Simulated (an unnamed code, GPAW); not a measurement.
## Energy-loss spectra of MoS2 at finite momentum

What would EELS show for MoS2 at finite q? The cell is first relaxed with the unnamed code.

Method: DFT, LDA, plane-wave PAW (GPAW data sets), scalar-relativistic, RPA, finite momentum transfer, in GPAW 26.7.0.

Report form: the programs' logs are mostly left out.

## Step 1: Starting point

The cell holds 3 atoms: 1 Mo and 2 S. Cell: a = 3.169 Å, b = 3.169 Å, c = 30.061 Å, α = 90.0°, β = 90.0°, γ = 120.0°. It derives from MoS2. One layer cut from layered MoS2. Vacuum lies along c. The height across the vacuum is the one that the program set for its solve, not the one typed.

## Step 2: Relaxation

Spectra hang on bond lengths, so the cell is first brought to its minimum.

This step: DFT, LDA, plane-wave PAW, default files, scalar-relativistic, relaxation (unnamed code).

Input file input.yaml:

```yaml
crystal:
  lattice:
    - [3.169, 0.0, 0.0]
    - [-1.5845, 2.7444345, 0.0]
    - [0.0, 0.0, 19.130296]
  atoms:
    - { symbol: Mo, position: [0.0, 0.0, 0.5] }
    - { symbol: S, position: [0.66666667, 0.33333333, 0.41818485] }
    - { symbol: S, position: [0.66666667, 0.33333333, 0.58181515] }
  periodic: [true, true, false]
kpoints:
  mp_grid: { grid: [8, 8, 1] }
scf:
  occupations: { method: fermi_dirac, width: 0.05 }
hamiltonian:
  xc: lda
output:
  forces: true
  stress: true
  write_density: true
  write_potential: true
  elf: true
  volumetric_format: npy
relax:
  f_tol: 0.02
  max_steps: 50
  cell: {}
```

Run with:

```sh
> dft run input.yaml --threads 1 --pin off --max-ram 4096MiB --backend cpu --events-out ev --progress --plain --runs-dir out
```

The job ended after 19 s (1 thread of Arm Neoverse V2, shared host; peak memory 0.38 GiB).

With the open boundary the program solves in a cell lengthened to 30.1 Å along the normal; volumes below are of that cell.

Relaxation path:

```
step  energy less that of the first step (eV)  largest force component (eV/Å)  volume (Å³)
   1                                   0.0000                          0.5581       261.44
   2                                  -0.0389                          0.0789       252.58
   3                                  -0.0394                          0.0102       253.42
  4*                                  -0.0393                          0.0101       253.42
```

Relaxation steps marked * repeat the geometry before them on a plane-wave basis chosen anew for their cell, so energy and pressure can jump there.

Forces are held to the 12 operations that the run works with; a distortion that breaks them can't arise in this run.

```csv
cell as run,before,after,change
a (Å),3.169,3.120,-1.5 %
b (Å),3.169,3.120,-1.5 %
```

The atoms that moved most (Å, along periodic axes as changes of fractional coordinates times the final cell, across vacuum about the mean position):

| atom | dx | dy | dz | length |
| --- | --- | --- | --- | --- |
| S3 | 0.000 | 0.000 | -0.012 | 0.012 |
| S2 | 0.000 | 0.000 | 0.012 | 0.012 |

The relaxed structure:

```cif
data_structure
_symmetry_space_group_name_H-M 'P 1'
_symmetry_Int_Tables_number 1
_cell_length_a 3.1200
_cell_length_b 3.1200
_cell_length_c 30.0606
_cell_angle_alpha 90.000
_cell_angle_beta 90.000
_cell_angle_gamma 120.000
_cell_volume 253.42
loop_
_atom_site_label
_atom_site_type_symbol
_atom_site_fract_x
_atom_site_fract_y
_atom_site_fract_z
_atom_site_occupancy
Mo1 Mo 0.00000 0.00000 0.31820 1
S2 S 0.66667 0.33333 0.26652 1
S3 S 0.66667 0.33333 0.36987 1
```

The relaxation ends with a largest force component of 0.010 eV/Å.

## Step 3: Ground state

First the ground state: is it a metal or has it a gap?

This step: DFT, LDA, plane-wave PAW (GPAW data sets), scalar-relativistic, ground state (GPAW 26.7.0).

The cell differs from the one that the last finished run ended in (c 30.061 → 19.130 Å).

Input file gs.py:

```python
from ase import Atoms
from ase.dft.bandgap import bandgap
from gpaw import GPAW, PW, FermiDirac

atoms = Atoms(['Mo', 'S', 'S'],
              cell=[[3.12000556, 0.00000000, 0.00000000],
                    [-1.56000278, 2.70200407, 0.00000000],
                    [0.00000000, 0.00000000, 19.13029600]],
              scaled_positions=[[1.00000000, 1.00000000, 0.50000000],
                                [0.66666667, 0.33333333, 0.41880454],
                                [0.66666667, 0.33333333, 0.58119546]],
              pbc=[True, True, False])
atoms.calc = GPAW(mode=PW(500), xc='LDA', kpts={'size': (8, 8, 1), 'gamma': True},
                  occupations=FermiDirac(0.05), maxiter=150, txt='gs.txt')
print('energy (eV)', atoms.get_potential_energy())
print('Fermi level (eV)', atoms.calc.get_fermi_level())
print('valence electrons', atoms.calc.get_number_of_electrons())
print('gap (eV)', bandgap(atoms.calc, output=None)[0])
print('direct gap (eV)', bandgap(atoms.calc, direct=True, output=None)[0])
atoms.calc.write('gs.gpw')
```

Run with:

```sh
> OMP_NUM_THREADS=1 python gs.py
```

This step gave:

- energy: -24.75 eV
- Fermi energy: -0.7757 eV
- gap on the k-mesh: 2.136 eV
- direct gap on the mesh: 2.162 eV
- electrons: 26

There is a gap, 2.14 eV on this mesh (points off the mesh can give less).

## Step 4: Bands for the response

At the fixed density, many empty bands are solved on the mesh of the response, since the spectrum sums over them.

This step: DFT, LDA, plane-wave PAW (GPAW data sets), scalar-relativistic, bands at fixed density (GPAW 26.7.0).

Input file nscf.py:

```python
from ase.dft.bandgap import bandgap
from gpaw import GPAW, FermiDirac

calc = GPAW('gs.gpw').fixed_density(kpts={'size': (24, 24, 1), 'gamma': True}, nbands=51, convergence={'bands': 45},
                                    occupations=FermiDirac(0.001), txt='nscf.txt')
print('gap (eV)', bandgap(calc, output=None)[0])
print('direct gap (eV)', bandgap(calc, direct=True, output=None)[0])
print('top band over the Fermi level (eV)', min(calc.get_eigenvalues(kpt=k)[44] for k in range(len(calc.get_ibz_k_points()))) - calc.get_fermi_level())
calc.write('full.gpw', mode='all')
```

Run with:

```sh
> OMP_NUM_THREADS=1 python nscf.py
```

Read-outs, printed or worked out from the files:

```
gap on the k-mesh      : 1.847 eV
direct gap on the mesh : 1.847 eV
```

## Step 5: Loss at finite momentum

At finite momentum transfer the loss function −Im 1/ε shows plasmons and single-particle transitions.

This step: DFT, LDA, plane-wave PAW (GPAW data sets), scalar-relativistic, RPA, finite momentum transfer (GPAW 26.7.0).

Input file eels.py:

```python
import numpy as np
from gpaw.response.df import DielectricFunction

df = DielectricFunction('full.gpw', frequencies={'type': 'nonlinear', 'domega0': 0.03, 'omega2': 8},
                        ecut=80,
                        eta=0.1,
                        nbands=45,
                        truncation='2D',
                        txt='df.txt')
for i, q_c in enumerate([[0.0000000000, 0.0416666667, 0.0000000000], [0.0000000000, 0.0833333333, 0.0000000000], [0.0000000000, 0.2083333333, 0.0000000000], [0.0000000000, 0.3333333333, 0.0000000000], [0.0000000000, 0.5000000000, 0.0000000000]]):
    df.get_eels_spectrum(xc='RPA', q_c=np.array(q_c), filename=f'eels_{i}.csv')
```

Run with:

```sh
> OMP_NUM_THREADS=1 python eels.py
```

Numbers from this step:

```
centre of weight of the strongest loss peak in the window : 13.42 eV
```

The loss function −Im 1/ε(q,E) has structure finer than the step of the table below, so its rows give means over 0.5 eV, whole bins alone (the curve runs from 0 to 17.6 eV). Peaks (eV: height): q = 0.10 Å⁻¹ 7.44: 1.50, 8.33: 1.49, 13.00: 1.54, 14.22: 1.45; q = 0.19 Å⁻¹ 8.52: 0.780, 16.44: 1.27; q = 0.48 Å⁻¹ 9.02: 0.350, 16.85: 0.578; q = 0.78 Å⁻¹ 9.62: 0.239, 16.75: 0.298; q = 1.16 Å⁻¹ 6.60: 0.0878, 9.68: 0.168.

The momentum lies along (0.00, 1.00, 0.00); shown as far as the bands summed reach, 18 eV; for a sheet the height is as the program scales it. Table of loss function −Im 1/ε(q,E) by energy loss; means over each step:

```csv
energy loss (eV),q = 0.10 Å⁻¹,q = 0.19 Å⁻¹,q = 0.48 Å⁻¹,q = 0.78 Å⁻¹,q = 1.16 Å⁻¹
0.5,0.00209,9.4e-4,4.2e-4,3.0e-4,1.9e-4
1.0,0.00468,0.00205,9.2e-4,6.6e-4,4.1e-4
1.5,0.00985,0.00391,0.00172,0.00127,7.3e-4
2.0,0.0408,0.0137,0.00542,0.00420,0.00164
2.5,0.0665,0.0347,0.0209,0.0175,0.00679
3.0,0.141,0.0616,0.0320,0.0240,0.0191
3.5,0.242,0.0942,0.0446,0.0326,0.0192
4.0,0.362,0.138,0.0529,0.0432,0.0236
4.5,0.391,0.152,0.0637,0.0425,0.0319
5.0,0.537,0.196,0.0702,0.0510,0.0325
5.5,0.711,0.275,0.0927,0.0511,0.0346
6.0,0.691,0.280,0.106,0.0668,0.0423
6.5,0.727,0.270,0.0988,0.0765,0.0756
7.0,1.02,0.374,0.140,0.0881,0.0696
7.5,1.36,0.519,0.162,0.0908,0.0628
8.0,1.30,0.580,0.173,0.0985,0.0698
8.5,1.21,0.728,0.249,0.139,0.0810
9.0,0.835,0.575,0.338,0.201,0.0963
9.5,0.821,0.467,0.288,0.230,0.139
10.0,0.698,0.431,0.185,0.175,0.132
10.5,0.686,0.372,0.173,0.130,0.103
11.0,0.938,0.427,0.192,0.126,0.0993
11.5,1.26,0.541,0.192,0.126,0.0945
12.0,1.27,0.626,0.203,0.135,0.0896
12.5,1.46,0.697,0.237,0.147,0.101
13.0,1.45,0.865,0.263,0.146,0.120
13.5,1.26,0.888,0.294,0.164,0.115
14.0,1.36,0.906,0.336,0.176,0.125
14.5,1.32,1.07,0.348,0.201,0.121
15.0,1.16,1.05,0.366,0.202,0.128
15.5,1.08,1.10,0.403,0.218,0.136
16.0,0.955,1.12,0.457,0.253,0.136
16.5,0.860,1.22,0.527,0.287,0.163
17.0,0.553,0.894,0.531,0.282,0.172
```

## Step 6: Results

* centre of weight of the strongest loss peak in the window (loss at finite momentum, q = 0.10 per Å): 13.4 eV

At q = 0.10 Å⁻¹ the loss function has distinct maxima near 7.4 eV, 8.3 eV, 13.0 eV and 14.2 eV. Heights and fine structure depend on the k-mesh and the broadening typed. The window ends at 18 eV, and stronger loss can lie above it. Excitons are missing, and the LDA gap shifts the onset of loss. Besides steps told in other documents, this task had 1 run with a known fault of program or setting; those not told in a step above aren't shown.

[Machine, clock and banner lines and Python warnings are left out of the logs.]

[Logs are printed without paths, hosts, clocks, repeated set-up lines and the standing remarks that a program may print on its own settings, such as how far it seeks lower states.]

[Hosts, paths, dates, database ids (printed as entryN), source tags and the programs' standing remarks are cut or masked in the printed files.]
